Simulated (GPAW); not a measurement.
Records of electronic-structure calculations.

```cif
data_tib
_symmetry_space_group_name_H-M 'F-43m'
_symmetry_Int_Tables_number 216
_cell_length_a 4.2020
_cell_length_b 4.2020
_cell_length_c 4.2020
_cell_angle_alpha 90.000
_cell_angle_beta 90.000
_cell_angle_gamma 90.000
_cell_volume 74.19
loop_
_atom_site_label
_atom_site_type_symbol
_atom_site_symmetry_multiplicity
_atom_site_Wyckoff_symbol
_atom_site_fract_x
_atom_site_fract_y
_atom_site_fract_z
_atom_site_occupancy
Ti1 Ti 4 c 0.25000 0.25000 0.25000 1
B1 B 4 a 0.00000 0.00000 0.00000 1
_calc_subject 'Energy-loss spectra of TiB at finite momentum'
_calc_method 'DFT, PBE, plane-wave PAW (GPAW data sets), scalar-relativistic, RPA, finite momentum transfer (and 3 further levels or steps)'
_calc_program 'GPAW 26.7.0'
_calc_settings_of_one_run 'response mesh 24×24×24, line width 0.1 eV, local field cutoff 50 eV, cutoff 400 eV, momentum 0.249 Å⁻¹, RPA kernel'
_calc_cost '4 runs, 2 min in all on 1 thread of Arm Neoverse V2, shared host (the runs of this entry)'
_calc_notes 'The database entry behind the starting cell is an old determination (1949).'
_calc_centre_of_weight_of_the_strongest_loss_peak_in_the_window '24.1 eV'
_calc_centre_of_weight_of_the_strongest_loss_peak_in_the_window '24.2 eV'
```

[Machine, clock and banner lines and Python warnings are left out of the logs.]

[Logs are printed without paths, hosts, clocks, repeated set-up lines and the standing remarks that a program may print on its own settings, such as how far it seeks lower states.]

[Hosts, paths, dates, database ids (printed as entryN), source tags and the programs' standing remarks are cut or masked in the printed files.]
